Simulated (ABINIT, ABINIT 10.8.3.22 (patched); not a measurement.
## NiO2 (P-3m1): one start, several treatments of the self-energy

Aim: compare treatments of exchange, screening and correlation for the gap of NiO2 (P-3m1).

Main program and level: ABINIT 10.8.3.22 (patched build); LDA and many-body steps on it, plane waves.

Report form: the programs' logs are mostly left out.

## (1) Set-up

Symmetry: P-3m1, No. 164, trigonal system. The conventional cell has a = 2.799 Å, b = 2.799 Å, c = 4.618 Å, α = 90.00°, β = 90.00°, γ = 120.00°. Nearest to Ni lie 6 O at 1.88 Å. O has 3 Ni at 1.88 Å nearest. Farther neighbours and most contacts between anions are not listed.

The cell and positions are those that the Materials Project relaxed with its own functionals (PBE, PBE+U or r2SCAN), kept fixed.

## (2) Empty states on the mesh, 3×3×2 mesh, 71 bands

This step: ABINIT 10.8.3.22 (patched build); DFT, LDA, plane waves, norm-conserving pseudopotentials.

The sums over transitions need many empty states on a uniform mesh; this step solves for them.

Input file run.abi:

```
acell 3*1.0 Angstrom
rprim 
  2.798781865034 -0.000000000008 0.000000000000
  -1.399390932510 2.423816194775 0.000000000000
  0.000000000000 0.000000000000 4.618273000000
ntypat 2
znucl 28 8
natom 3
typat 1 2 2
xred 
  0.000000000000 0.000000000000 0.500000000000
  0.666666666667 0.333333333333 0.706039000000
  0.333333333333 0.666666666667 0.293961000000
pp_dirpath "pseudos"
pseudos "Ni.upf, O.upf"
ecut 45
ngkpt 3 3 2
nshiftk 1
shiftk 0 0 0
kptopt 1
chksymbreak 0
iscf -2
irdden 1
istwfk *1
nband 71
nbdbuf 6
tolwfr 1e-09
nstep 60
prtvol 0
indata_prefix "in"
outdata_prefix "out"
tmpdata_prefix "tmp"
```

On the command line:

```
$ abinit run.abi > log
```

The job ended after 19 s (1 MPI rank of Arm Neoverse V2, shared host; peak memory 0.08 GiB).

Numbers from this step:

| Quantity | Value |
| --- | --- |
| gap | 1.123 eV |
| k of the valence top | 0, 0, 0.5 |
| k of the conduction bottom | 0.3333, 0, 0.5 |
| least direct gap | 1.661 eV |
| k points computed | 6 |
| lowest point of the top converged band, above the valence top | 69.9510 eV |

On this mesh the gap is 1.123 eV.

The density comes from a self-consistent run that is not shown.

## (3) Screening, 3×3×2 mesh, 35 bands, screening to 114.3 eV

The RPA dielectric matrix is built and inverted for each q.

This step: RPA screening on LDA, plane waves, norm-conserving pseudopotentials.

Edit run.abi of step 2 so:

```diff
@@ -21,10 +21,11 @@
 chksymbreak 0
-iscf -2
-irdden 1
 istwfk *1
-nband 71
-nbdbuf 6
-tolwfr 1e-09
-nstep 60
-prtvol 0
+occopt 1
+irdwfk 1
+optdriver 3
+nband 35
+ecuteps 4.2
+inclvkb 2
+awtr 1
+symchi 1
 indata_prefix "in"
```

On the command line:

```
$ abinit run.abi > log
```

Elapsed: 5.5 s, on 1 MPI rank; peak memory 0.14 GiB.

Numbers from this step:

```yaml
eps_infinity_with_local_fields_on_this_mesh_along_the_program_s_q_direction: 9.425
the_same_without_local_fields: 11.39
plasma_frequency: 36.34 eV
plane_waves_in_the_screening_matrix: 99
```

Local fields lower ε∞ by 17 %. On a Γ-centred mesh this coarse the value itself is usually too large, while a short band sum pulls it down.

## (4) G0W0, Godby-Needs plasmon pole

The self-energy is evaluated for the states that the input lists, and the levels follow from it, in one-shot runs by the linearised quasiparticle equation.

This step: G0W0 on LDA, plane waves, norm-conserving pseudopotentials.

Edit run.abi of step 3 so:

```diff
@@ -24,8 +24,19 @@
 irdwfk 1
-optdriver 3
+optdriver 4
 nband 35
+gwcalctyp 0
+ecutsigx 45
+symsigma 1
+nkptgw 3
+kptgw 
+  0.0000000000 0.0000000000 0.5000000000
+  0.3333333333 0.0000000000 0.5000000000
+  0.0000000000 0.0000000000 0.0000000000
+bdgw 
+  13 17
+  14 17
+  14 17
 ecuteps 4.2
-inclvkb 2
-awtr 1
-symchi 1
+irdscr 1
+ppmodel 1
 indata_prefix "in"
```

On the command line:

```
$ abinit run.abi > log
```

The job ended after 3.8 s (1 MPI rank; peak memory 0.15 GiB).

This step gave:

- G0W0 gap on the points computed: 2.005 eV
- starting gap on the mesh: 1.123 eV
- k of the valence top: 0, 0, 0.5
- k of the conduction bottom: 0.3333, 0, 0.5
- Z at the valence top: 0.711
- Z at the conduction bottom: 0.725
- least direct G0W0 gap on the computed points: 2.527 eV

The gap on the mesh goes from 1.12 eV to 2.00 eV, a correction of +0.88 eV.

## (5) G0W0, Engel-Farid plasmon pole

Edit run.abi of step 4 so:

```diff
@@ -40,3 +40,3 @@
 irdscr 1
-ppmodel 1
+ppmodel 4
 indata_prefix "in"
```

On the command line:

```
$ abinit run.abi > log
```

Run time: 2.9 s. Hardware: 1 MPI rank; peak memory 0.15 GiB.

Numbers from this step:

- G0W0 gap on the points computed: 2.110 eV
- starting gap on the mesh: 1.123 eV
- k of the valence top: 0, 0, 0.5
- k of the conduction bottom: 0.3333, 0, 0.5
- Z at the valence top: 0.767
- Z at the conduction bottom: 0.773
- least direct G0W0 gap on the computed points: 2.651 eV

Against G0W0 in ABINIT (3×3×2 mesh, 35 bands, screening to 114.3 eV, Godby-Needs plasmon pole), the gap moves by +0.105 eV.

## (6) G0W0, Hybertsen-Louie plasmon pole

Edit run.abi of step 5 so:

```diff
@@ -40,3 +40,3 @@
 irdscr 1
-ppmodel 4
+ppmodel 2
 indata_prefix "in"
```

On the command line:

```
$ abinit run.abi > log
```

Run time: 3.7 s. Hardware: 1 MPI rank; peak memory 0.15 GiB.

This step gave:

```
G0W0 gap on the points computed              : 2.906 eV
starting gap on the mesh                     : 1.123 eV
k of the valence top                         : 0, 0, 0.5
k of the conduction bottom                   : 0.3333, 0, 0.5
least direct G0W0 gap on the computed points : 3.363 eV
```

Against G0W0 in ABINIT (3×3×2 mesh, 35 bands, screening to 114.3 eV, Godby-Needs plasmon pole), the gap moves by +0.901 eV.

## (7) One-shot COHSEX

This step: one-shot COHSEX on LDA, plane waves, norm-conserving pseudopotentials.

Edit run.abi of step 6 so:

```diff
@@ -26,3 +26,3 @@
 nband 35
-gwcalctyp 0
+gwcalctyp 7
 ecutsigx 45
@@ -40,3 +40,2 @@
 irdscr 1
-ppmodel 2
 indata_prefix "in"
```

On the command line:

```
$ abinit run.abi > log
```

Run time: 2.4 s. Hardware: 1 MPI rank; peak memory 0.15 GiB.

Numbers from this step:

| Quantity | Value |
| --- | --- |
| quasiparticle gap on the points computed | 2.398 eV |
| starting gap on the mesh | 1.123 eV |
| k of the valence top | 0, 0, 0.5 |
| k of the conduction bottom | 0.3333, 0, 0.5 |
| least direct quasiparticle gap on the computed points | 3.031 eV |

Against G0W0 in ABINIT (3×3×2 mesh, 35 bands, screening to 114.3 eV, Godby-Needs plasmon pole), the gap moves by +0.393 eV.

## (8) One-shot Hartree-Fock

This step: one-shot Hartree-Fock on LDA, plane waves, norm-conserving pseudopotentials.

Edit run.abi of step 7 so:

```diff
@@ -25,4 +25,4 @@
 optdriver 4
-nband 35
-gwcalctyp 7
+nband 19
+gwcalctyp 5
 ecutsigx 45
@@ -38,4 +38,4 @@
   14 17
-ecuteps 4.2
-irdscr 1
+ixc_sigma 40
+fftgw 31
 indata_prefix "in"
```

On the command line:

```
$ abinit run.abi > log
```

The job ended after 2.2 s (1 MPI rank; peak memory 0.14 GiB).

This step gave:

* quasiparticle gap on the points computed: 9.412 eV
* starting gap on the mesh: 1.123 eV
* k of the valence top: 0, 0, 0
* k of the conduction bottom: 0.3333, 0, 0.5
* least direct quasiparticle gap on the computed points: 10.48 eV

Against G0W0 in ABINIT (3×3×2 mesh, 35 bands, screening to 114.3 eV, Godby-Needs plasmon pole), the gap moves by +7.407 eV.

## (9) The runs together

Times are wall times on 1 MPI rank of Arm Neoverse V2, shared host, good to a factor of about two. A run's time includes the screening step that it read.

```
                               run   mesh  bands  screening cutoff (eV)  DFT gap (eV)  gap on the mesh (eV)  direct (eV)  ε∞ used   time
    G0W0, Godby-Needs plasmon pole  3×3×2     35                  114.3         1.123                 2.005        2.527     9.43  9.3 s
    G0W0, Engel-Farid plasmon pole  3×3×2     35                  114.3         1.123                 2.110        2.651     9.43  8.4 s
G0W0, Hybertsen-Louie plasmon pole  3×3×2     35                  114.3         1.123                 2.906        3.363     9.43  9.2 s
                   one-shot COHSEX  3×3×2     35                  114.3         1.123                 2.398        3.031     9.43  7.9 s
             one-shot Hartree-Fock  3×3×2      -                      -         1.123                 9.412       10.477        -  2.2 s
```

## (10) What came out

| Property | Result |
| --- | --- |
| G0W0, Godby-Needs plasmon pole | 2.005 eV |
| G0W0, Engel-Farid plasmon pole | 2.110 eV |
| G0W0, Hybertsen-Louie plasmon pole | 2.906 eV |
| one-shot COHSEX | 2.398 eV |
| one-shot Hartree-Fock | 9.412 eV |
| known limits | not at the basis limit; no spin polarisation; d states lean on the start; coarse k mesh |

G0W0, Engel-Farid plasmon pole: +0.105 eV against G0W0, Godby-Needs plasmon pole. G0W0, Hybertsen-Louie plasmon pole: +0.901 eV against G0W0, Godby-Needs plasmon pole. One-shot COHSEX: +0.393 eV against G0W0, Godby-Needs plasmon pole. One-shot Hartree-Fock: +7.407 eV against G0W0, Godby-Needs plasmon pole. Bare exchange alone opens the gap to 9.41 eV; against G0W0, correlation takes back 7.41 eV. Bands and cutoff are finite, so the gap is not at the basis limit. The miss can reach some tenths of an eV and take either sign; the mesh is an error of its own. In the G0W0 runs levels were corrected at 3 k points alone, so a gap called «on the mesh» is the least over those, and an edge elsewhere would be missed. A denser mesh or path gives a starting gap of 0.87 eV: the GW mesh misses a band edge, so its gaps are not the fundamental one. The 3×3×2 mesh is coarse for this cell, which bears on the long-range parts of exchange and screening. The runs have no spin polarisation. For a closed low-spin shell that is the natural state; where a d or f shell is open it is a constraint, and the gap is then not the crystal's own. With d states at the gap, one-shot GW leans hard on its start.

[Paths, hosts, dates, memory and timing lines, banners, echoed tables and standing remarks are left out of the program output.]

[Logs are printed without paths, hosts, clocks, repeated set-up lines and the standing remarks that a program may print on its own settings, such as how far it seeks lower states.]

[Runs of the session that timed out or met a known fault of the program may be left out.]

[Hosts, paths, dates, database ids (printed as entryN), source tags and the programs' standing remarks are cut or masked in the printed files.]

[G0W0 gaps are taken among the corrected bands and points alone; a level outside them can change the order at an edge.]

[Where the unnamed code stands beside ABINIT at settings called matched, ABINIT's density can come from a denser mesh and the files from another edition; pairs whose starting gaps differed by over 0.03 eV were left out, so agreement reads better than it is.]
